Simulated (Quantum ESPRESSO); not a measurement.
# BaF2 (Frankdicksonite): zone-centre phonons, part 3 of 4

Which modes does BaF2 (Frankdicksonite) have at the zone centre?

Quantum ESPRESSO 7.5; DFT LDA, scalar-relativistic, plane waves, PseudoDojo norm-conserving pseudopotentials.

So far. Step 6 (Modes with the sum rule): The rule moves no optical mode by more than 0.1 cm⁻¹. Step 7 (Modes along a direction of q (1 0 0)): The field moves one mode, from 202 to 352 cm⁻¹; the others stay.

### 9. Zone-centre response, volume × 0.94

It starts from a fresh copy of the ground state of step 8.

ph.in reads:

```
phonons
 &inputph
    prefix='x',
    outdir='./tmp',
    fildyn='s.dyn',
    tr2_ph=1.0d-18,
    epsil=.true.,
 /
0.000000000000 0.000000000000 0.000000000000
```

Started as:

```console
$ OMP_NUM_THREADS=1 mpirun -n 4 ph.x -nk 4 -in ph.in > ph.out
```

The program printed:

```text
[banners, grids, parts of the stress and lines that vanish by symmetry left out]
[banner, memory and clock lines left out]
Program PHONON v.7.5

     ./tmp/x.save/

     IMPORTANT: XC functional enforced from input :
     Exchange-correlation= PW
                           (   1   4   0   0   0   0   0)
     Any further DFT definition will be discarded
     Please, verify this is what you really want

     G-vector sticks info

     Reading collected, re-writing distributed wavefunctions in ./tmp/

     Number and degeneracy of irreps per q-point
       N         xq(1)         xq(2)         xq(3)   N irreps
       1   0.000000000   0.000000000   0.000000000       3
        3   3   3

     Calculation of q =    0.0000000   0.0000000   0.0000000

     phonons

     bravais-lattice index     =            2
     lattice parameter (alat)  =      11.2179  a.u.
     unit-cell volume          =     352.9231 (a.u.)^3
     number of atoms/cell      =            3
     number of atomic types    =            2
     kinetic-energy cut-off    =      92.0000  Ry
     charge density cut-off    =     368.0000  Ry
     convergence threshold     =      1.0E-18
     beta                      =       0.7000
     number of iterations used =            4
     Exchange-correlation= PW
                           (   1   4   0   0   0   0   0)

     celldm(1)=   11.21795  celldm(2)=    0.00000  celldm(3)=    0.00000
     celldm(4)=    0.00000  celldm(5)=    0.00000  celldm(6)=    0.00000

     crystal axes: (cart. coord. in units of alat)
               a(1) = ( -0.5000  0.0000  0.5000 )
               a(2) = (  0.0000  0.5000  0.5000 )
               a(3) = ( -0.5000  0.5000  0.0000 )

     reciprocal axes: (cart. coord. in units 2 pi/alat)
               b(1) = ( -1.0000 -1.0000  1.0000 )
               b(2) = (  1.0000  1.0000  1.0000 )
               b(3) = ( -1.0000  1.0000 -1.0000 )

     Atoms inside the unit cell:

     Cartesian axes

     site n.  atom      mass           positions (alat units)
        1  Ba    137.3270   tau(    1) = (    0.00000    0.00000    0.00000  )
        2  F      18.9984   tau(    2) = (   -0.75000    0.75000    0.75000  )
        3  F      18.9984   tau(    3) = (   -0.25000    0.25000    0.25000  )

     Computing dynamical matrix for
                    q = (   0.0000000   0.0000000   0.0000000 )

     49 Sym.Ops. (with q -> -q+G )

     G cutoff = 1173.0454  (  42087 G-vectors)     FFT grid: ( 50, 50, 50)
     number of k points=    29
                       cart. coord. in units 2pi/alat
        k(    1) = (   0.0000000   0.0000000   0.0000000), wk =   0.0039062
        k(    2) = (  -0.1250000   0.1250000  -0.1250000), wk =   0.0312500
        k(    3) = (  -0.2500000   0.2500000  -0.2500000), wk =   0.0312500
        [... further k-points left out ...]

     PseudoPot. # 1 for Ba read from file:
     ./pseudo/Ba.upf
     Pseudo is Norm-conserving + core correction, Zval = 10.0
     Using radial grid of 1912 points,  6 beta functions with:
                l(1) =   0
                l(2) =   0
                l(3) =   1
                l(4) =   1
                l(5) =   2
                l(6) =   2

     PseudoPot. # 2 for F  read from file:
     ./pseudo/F.upf
     Pseudo is Norm-conserving + core correction, Zval =  7.0
     Using radial grid of  824 points,  5 beta functions with:
                l(1) =   0
                l(2) =   0
                l(3) =   1
                l(4) =   1
                l(5) =   2

     Mode symmetry, O_h (m-3m)  point group:

     Electric field:
     Dielectric constant
     Born effective charges as d Force / d E

     Atomic displacements:
     There are    3 irreducible representations

     Representation     1      3 modes -  To be done

     Representation     2      3 modes -  To be done

     Representation     3      3 modes -  To be done

     Alpha used in Ewald sum =   2.8000

     Electric Fields Calculation

      iter #   1   av.it.:   6.3
      thresh= 1.000E-02 alpha_mix =  0.700 |ddv_scf|^2 =  2.576E-08

      iter #   2   av.it.:  13.0
      thresh= 1.605E-05 alpha_mix =  0.700 |ddv_scf|^2 =  2.427E-09

      iter #   3   av.it.:  12.8
      thresh= 4.926E-06 alpha_mix =  0.700 |ddv_scf|^2 =  1.149E-11

      iter #   4   av.it.:  13.1
      thresh= 3.389E-07 alpha_mix =  0.700 |ddv_scf|^2 =  3.526E-13

      iter #   5   av.it.:  12.5
      thresh= 5.938E-08 alpha_mix =  0.700 |ddv_scf|^2 =  6.691E-15

      iter #   6   av.it.:  13.1
      thresh= 8.180E-09 alpha_mix =  0.700 |ddv_scf|^2 =  1.662E-17

      iter #   7   av.it.:  13.2
      thresh= 4.076E-10 alpha_mix =  0.700 |ddv_scf|^2 =  7.876E-19

     End of electric fields calculation

          Dielectric constant in cartesian axis

          (       2.513849096      -0.000000000      -0.000000000 )
          (      -0.000000000       2.513849096       0.000000000 )
          (      -0.000000000       0.000000000       2.513849096 )

          Effective charges (d Force / dE) in cartesian axis without acoustic sum rule applied (asr)

           atom    1  Ba    Mean Z*:        2.66275
      Ex  (        2.66275        0.00000        0.00000 )
      Ey  (       -0.00000        2.66275       -0.00000 )
      Ez  (        0.00000       -0.00000        2.66275 )
           atom    2  F     Mean Z*:       -1.33154
      Ex  (       -1.33154        0.00000       -0.00000 )
      Ey  (        0.00000       -1.33154       -0.00000 )
      Ez  (        0.00000        0.00000       -1.33154 )
           atom    3  F     Mean Z*:       -1.33154
      Ex  (       -1.33154        0.00000        0.00000 )
      Ey  (        0.00000       -1.33154       -0.00000 )
      Ez  (        0.00000       -0.00000       -1.33154 )

          Effective charges Sum: Mean:       -0.00032
             -0.00032        0.00000        0.00000
              0.00000       -0.00032       -0.00000
              0.00000       -0.00000       -0.00032

          Effective charges (d Force / dE) in cartesian axis with asr applied:
           atom    1  Ba    Mean Z*:        2.66286
      E*x (        2.66286       -0.00000        0.00000 )
      E*y (       -0.00000        2.66286        0.00000 )
      E*z (        0.00000       -0.00000        2.66286 )
           atom    2  F     Mean Z*:       -1.33143
      E*x (       -1.33143        0.00000       -0.00000 )
      E*y (       -0.00000       -1.33143       -0.00000 )
      E*z (        0.00000        0.00000       -1.33143 )
           atom    3  F     Mean Z*:       -1.33143
      E*x (       -1.33143        0.00000        0.00000 )
      E*y (        0.00000       -1.33143        0.00000 )
      E*z (       -0.00000       -0.00000       -1.33143 )

     Representation #   1 modes #   1   2   3

     Self-consistent Calculation

      iter #   1   av.it.:   7.6
      thresh= 1.000E-02 alpha_mix =  0.700 |ddv_scf|^2 =  5.556E-07

      iter #   2   av.it.:  13.4
      thresh= 7.454E-05 alpha_mix =  0.700 |ddv_scf|^2 =  8.258E-09

      iter #   3   av.it.:  13.3
      thresh= 9.088E-06 alpha_mix =  0.700 |ddv_scf|^2 =  2.080E-11

      iter #   4   av.it.:  13.2
      thresh= 4.560E-07 alpha_mix =  0.700 |ddv_scf|^2 =  4.487E-13

      iter #   5   av.it.:  13.4
      thresh= 6.699E-08 alpha_mix =  0.700 |ddv_scf|^2 =  4.161E-15

      iter #   6   av.it.:  13.6
      thresh= 6.451E-09 alpha_mix =  0.700 |ddv_scf|^2 =  9.621E-18

      iter #   7   av.it.:  12.9
      thresh= 3.102E-10 alpha_mix =  0.700 |ddv_scf|^2 =  6.350E-19

     End of self-consistent calculation

     Convergence has been achieved

     Representation #   2 modes #   4   5   6

     Self-consistent Calculation

[...]
End of self-consistent calculation

     Convergence has been achieved

     Representation #   3 modes #   7   8   9

     Self-consistent Calculation

      iter #   1   av.it.:   6.7
      thresh= 1.000E-02 alpha_mix =  0.700 |ddv_scf|^2 =  1.329E-07

      iter #   2   av.it.:  13.1
      thresh= 3.645E-05 alpha_mix =  0.700 |ddv_scf|^2 =  1.106E-08

      iter #   3   av.it.:  13.0
      thresh= 1.052E-05 alpha_mix =  0.700 |ddv_scf|^2 =  1.154E-10

      iter #   4   av.it.:  12.9
      thresh= 1.074E-06 alpha_mix =  0.700 |ddv_scf|^2 =  1.947E-13

      iter #   5   av.it.:  13.1
      thresh= 4.412E-08 alpha_mix =  0.700 |ddv_scf|^2 =  6.421E-16

      iter #   6   av.it.:  13.4
      thresh= 2.534E-09 alpha_mix =  0.700 |ddv_scf|^2 =  9.474E-18

      iter #   7   av.it.:  13.7
      thresh= 3.078E-10 alpha_mix =  0.700 |ddv_scf|^2 =  2.504E-19

     End of self-consistent calculation

     Convergence has been achieved

     Number of q in the star =    1
     List of q in the star:
          1   0.000000000   0.000000000   0.000000000

          Dielectric constant in cartesian axis

          (       2.513849096      -0.000000000      -0.000000000 )
          (      -0.000000000       2.513849096       0.000000000 )
          (      -0.000000000       0.000000000       2.513849096 )

          Effective charges (d Force / dE) in cartesian axis without acoustic sum rule applied (asr)

           atom    1  Ba    Mean Z*:        2.66275
      Ex  (        2.66275        0.00000        0.00000 )
      Ey  (       -0.00000        2.66275       -0.00000 )
      Ez  (        0.00000       -0.00000        2.66275 )
           atom    2  F     Mean Z*:       -1.33154
      Ex  (       -1.33154        0.00000       -0.00000 )
      Ey  (        0.00000       -1.33154       -0.00000 )
      Ez  (        0.00000        0.00000       -1.33154 )
           atom    3  F     Mean Z*:       -1.33154
      Ex  (       -1.33154        0.00000        0.00000 )
      Ey  (        0.00000       -1.33154       -0.00000 )
      Ez  (        0.00000       -0.00000       -1.33154 )

          Effective charges Sum: Mean:       -0.00032
             -0.00032        0.00000        0.00000
              0.00000       -0.00032       -0.00000
              0.00000       -0.00000       -0.00032

          Effective charges (d Force / dE) in cartesian axis with asr applied:
           atom    1  Ba    Mean Z*:        2.66286
      E*x (        2.66286       -0.00000        0.00000 )
      E*y (       -0.00000        2.66286        0.00000 )
      E*z (        0.00000       -0.00000        2.66286 )
           atom    2  F     Mean Z*:       -1.33143
      E*x (       -1.33143        0.00000       -0.00000 )
      E*y (       -0.00000       -1.33143       -0.00000 )
      E*z (        0.00000        0.00000       -1.33143 )
           atom    3  F     Mean Z*:       -1.33143
      E*x (       -1.33143        0.00000        0.00000 )
      E*y (        0.00000       -1.33143        0.00000 )
      E*z (       -0.00000       -0.00000       -1.33143 )

     Diagonalizing the dynamical matrix

     q = (    0.000000000   0.000000000   0.000000000 )

 **************************************************************************
     freq (    1) =       0.027460 [THz] =       0.915953 [cm-1]
     freq (    2) =       0.027460 [THz] =       0.915953 [cm-1]
     freq (    3) =       0.027460 [THz] =       0.915953 [cm-1]
     freq (    4) =       7.049946 [THz] =     235.160871 [cm-1]
     freq (    5) =       7.049946 [THz] =     235.160871 [cm-1]
     freq (    6) =       7.049946 [THz] =     235.160871 [cm-1]
     freq (    7) =       8.609316 [THz] =     287.175883 [cm-1]
     freq (    8) =       8.609316 [THz] =     287.175883 [cm-1]
     freq (    9) =       8.609316 [THz] =     287.175883 [cm-1]
 **************************************************************************

     Mode symmetry, O_h (m-3m)  point group:

     freq (   1-   3) =          0.9  [cm-1]   --> T_1u G_15  G_4- I
     freq (   4-   6) =        235.2  [cm-1]   --> T_1u G_15  G_4- I
     freq (   7-   9) =        287.2  [cm-1]   --> T_2g G_25' G_5+ R
```

Wall time 6.4 min (4 MPI ranks of Arm Neoverse V1, shared host).

This step gave:

```
miss of the charge sum rule                                       : 3.30e-4 e
largest acoustic frequency at the zone centre before the sum rule : 0.92 cm⁻¹
highest optical zone-centre mode (no LO-TO term)                  : 287.2 cm⁻¹
lowest optical zone-centre mode                                   : 235.2 cm⁻¹
mean high-frequency dielectric constant                           : 2.514
largest Born charge in size (third of the trace)                  : 2.663 e
```

Born charge (rows field, columns displacement), before the sum rule (e), principal values of the symmetric part by kind of site:

```csv
atom,atoms with these values,low,middle,high,mean
Ba1,1,2.66,2.66,2.66,2.66
F2,2,-1.33,-1.33,-1.33,-1.33
```

In full for Ba1:

```
2.66 0.00 0.00
0.00 2.66 0.00
0.00 0.00 2.66
```

High-frequency dielectric tensor:

```
2.51 0.00 0.00
0.00 2.51 0.00
0.00 0.00 2.51
```

The highest optical mode without the LO-TO term lies at 287.2 cm⁻¹, and the lowest at 235.2 cm⁻¹.

### 10. Ground state, volume × 0.97

scf.in reads:

```
 &control
    calculation='scf',
    prefix='x',
    outdir='./tmp',
    pseudo_dir='./pseudo',
    tprnfor=.true.,
    tstress=.true.,
 /
 &system
    ibrav=2,
    celldm(1)=11.33603903,
    nat=3,
    ntyp=2,
    ecutwfc=92.0,
    occupations='fixed',
    nbnd=14,
 /
 &electrons
    conv_thr=1.0d-12,
    mixing_beta=0.7,
    electron_maxstep=100,
 /
ATOMIC_SPECIES
 Ba    137.3270  Ba.upf
 F      18.9984  F.upf
ATOMIC_POSITIONS crystal
 Ba     0.000000000   0.000000000   0.000000000
 F      0.750000000   0.750000000   0.750000000
 F      0.250000000   0.250000000   0.250000000
K_POINTS automatic
 8 8 8 0 0 0
```

Started as:

```console
$ OMP_NUM_THREADS=1 mpirun -n 4 pw.x -nk 4 -in scf.in > scf.out
```

The program printed:

```text
[banners, grids, parts of the stress and lines that vanish by symmetry left out]
[banner, memory and clock lines left out]
Program PWSCF v.7.5

[...]
kinetic-energy cutoff     =      92.0000  Ry
     charge density cutoff     =     368.0000  Ry
     scf convergence threshold =      1.0E-12
[...]
Exchange-correlation= SLA  PW   NOGX NOGC
                           (   1   4   0   0   0   0   0)
[...]
48 Sym. Ops., with inversion, found
[...]
number of k points=    29
[...]
End of self-consistent calculation
[...]
highest occupied, lowest unoccupied level (ev):     3.7961   10.6300
!    total energy              =    -155.16759403 Ry
[...]
convergence has been achieved in  13 iterations
[...]
atom    1 type  1   force =     0.00000000    0.00000000   -0.00000000
     atom    2 type  2   force =     0.00000000    0.00000000    0.00000000
     atom    3 type  2   force =    -0.00000000    0.00000000   -0.00000000
     Total force =     0.000000     Total SCF correction =     0.000000
[...]
total   stress  (Ry/bohr**3)                   (kbar)     P=       23.28
[...]
XML data file, charge density, pseudopotentials, collected wavefunctions
```

It took 17 s on 4 MPI ranks; 66 s of CPU time.

This step gave:

* volume per atom: 17.99 Å³
* pressure: 2.328 GPa
* gap on the k-mesh: 6.834 eV

### 11. Zone-centre response, volume × 0.97

It starts from a fresh copy of the ground state of step 10.

ph.in is that of step 9.

Started as:

```console
$ OMP_NUM_THREADS=1 mpirun -n 4 ph.x -nk 4 -in ph.in > ph.out
```

The program printed:

```text
[banners, grids, parts of the stress and lines that vanish by symmetry left out]
[banner, memory and clock lines left out]
Program PHONON v.7.5

[...]
Exchange-correlation= PW
                           (   1   4   0   0   0   0   0)
[...]
kinetic-energy cut-off    =      92.0000  Ry
     charge density cut-off    =     368.0000  Ry
     convergence threshold     =      1.0E-18
[...]
Exchange-correlation= PW
                           (   1   4   0   0   0   0   0)
[...]
q = (   0.0000000   0.0000000   0.0000000 )
     49 Sym.Ops. (with q -> -q+G )
     G cutoff = 1197.8729  (  43599 G-vectors)     FFT grid: ( 50, 50, 50)
     number of k points=    29
[...]
Mode symmetry, O_h (m-3m)  point group:
[...]
Dielectric constant
[...]
End of electric fields calculation
          Dielectric constant in cartesian axis
          (       2.480465924       0.000000000       0.000000000 )
[...]
Effective charges Sum: Mean:       -0.00031
[...]
Effective charges (d Force / dE) in cartesian axis with asr applied:
           atom    1  Ba    Mean Z*:        2.63911
[...]
atom    2  F     Mean Z*:       -1.31955
[...]
atom    3  F     Mean Z*:       -1.31955
[...]
q = (    0.000000000   0.000000000   0.000000000 )
[...]
freq (    1) =       0.048883 [THz] =       1.630565 [cm-1]
     freq (    2) =       0.048883 [THz] =       1.630565 [cm-1]
     freq (    3) =       0.048883 [THz] =       1.630565 [cm-1]
     freq (    4) =       6.545431 [THz] =     218.332067 [cm-1]
     freq (    5) =       6.545431 [THz] =     218.332067 [cm-1]
     freq (    6) =       6.545431 [THz] =     218.332067 [cm-1]
     freq (    7) =       8.170240 [THz] =     272.529887 [cm-1]
     freq (    8) =       8.170240 [THz] =     272.529887 [cm-1]
     freq (    9) =       8.170240 [THz] =     272.529887 [cm-1]
[...]
Mode symmetry, O_h (m-3m)  point group:
     freq (   1-   3) =          1.6  [cm-1]   --> T_1u G_15  G_4- I
     freq (   4-   6) =        218.3  [cm-1]   --> T_1u G_15  G_4- I
     freq (   7-   9) =        272.5  [cm-1]   --> T_2g G_25' G_5+ R
```

It took 6.7 min on 4 MPI ranks.

This step gave:

| Item | Value |
| --- | --- |
| miss of the charge sum rule | 3.10e-4 e |
| largest acoustic frequency at the zone centre before the sum rule | 1.63 cm⁻¹ |
| highest optical zone-centre mode (no LO-TO term) | 272.5 cm⁻¹ |
| lowest optical zone-centre mode | 218.3 cm⁻¹ |
| mean high-frequency dielectric constant | 2.481 |
| largest Born charge in size (third of the trace) | 2.639 e |

Born charge (rows field, columns displacement), before the sum rule (e), principal values of the symmetric part by kind of site:

```csv
atom,atoms with these values,low,middle,high,mean
Ba1,1,2.64,2.64,2.64,2.64
F2,2,-1.32,-1.32,-1.32,-1.32
```

In full for Ba1:

```
2.64 0.00 0.00
0.00 2.64 0.00
0.00 0.00 2.64
```

The highest optical mode without the LO-TO term lies at 272.5 cm⁻¹, -14.7 from the run before, and the lowest at 218.3 cm⁻¹.

### 12. Self-consistent run for the response, volume × 1.03

scf.in, as its differences from that of step 10:

```diff
@@ -10,3 +10,3 @@
     ibrav=2,
-    celldm(1)=11.33603903,
+    celldm(1)=11.56511164,
     nat=3,
```

Started as:

```console
$ OMP_NUM_THREADS=1 mpirun -n 4 pw.x -nk 4 -in scf.in > scf.out
```

The program printed:

```text
[banners, grids, parts of the stress and lines that vanish by symmetry left out]
[banner, memory and clock lines left out]
Program PWSCF v.7.5

[...]
kinetic-energy cutoff     =      92.0000  Ry
     charge density cutoff     =     368.0000  Ry
     scf convergence threshold =      1.0E-12
[...]
Exchange-correlation= SLA  PW   NOGX NOGC
                           (   1   4   0   0   0   0   0)
[...]
48 Sym. Ops., with inversion, found
[...]
number of k points=    29
[...]
End of self-consistent calculation
[...]
highest occupied, lowest unoccupied level (ev):     3.1669    9.7590
!    total energy              =    -155.16768772 Ry
[...]
convergence has been achieved in  14 iterations
[...]
atom    1 type  1   force =     0.00000000    0.00000000    0.00000000
     atom    2 type  2   force =     0.00000000    0.00000000    0.00000000
     atom    3 type  2   force =     0.00000000    0.00000000    0.00000000
     Total force =     0.000000     Total SCF correction =     0.000000
[...]
total   stress  (Ry/bohr**3)                   (kbar)     P=      -19.70
[...]
XML data file, charge density, pseudopotentials, collected wavefunctions
```

Run time: 19 s. Hardware: 4 MPI ranks; 76 s of CPU time.

Read from the output:

```
volume per atom   : 19.10 Å³
pressure          : -1.97 GPa
gap on the k-mesh : 6.592 eV
```

[end of part 3 of 4]

[Host names and launcher messages were left out of these logs when they were recorded.]

[Logs are printed without paths, hosts, clocks, repeated set-up lines and the standing remarks that a program may print on its own settings, such as how far it seeks lower states.]

[Hosts, paths, dates, database ids (printed as entryN), source tags and the programs' standing remarks are cut or masked in the printed files.]
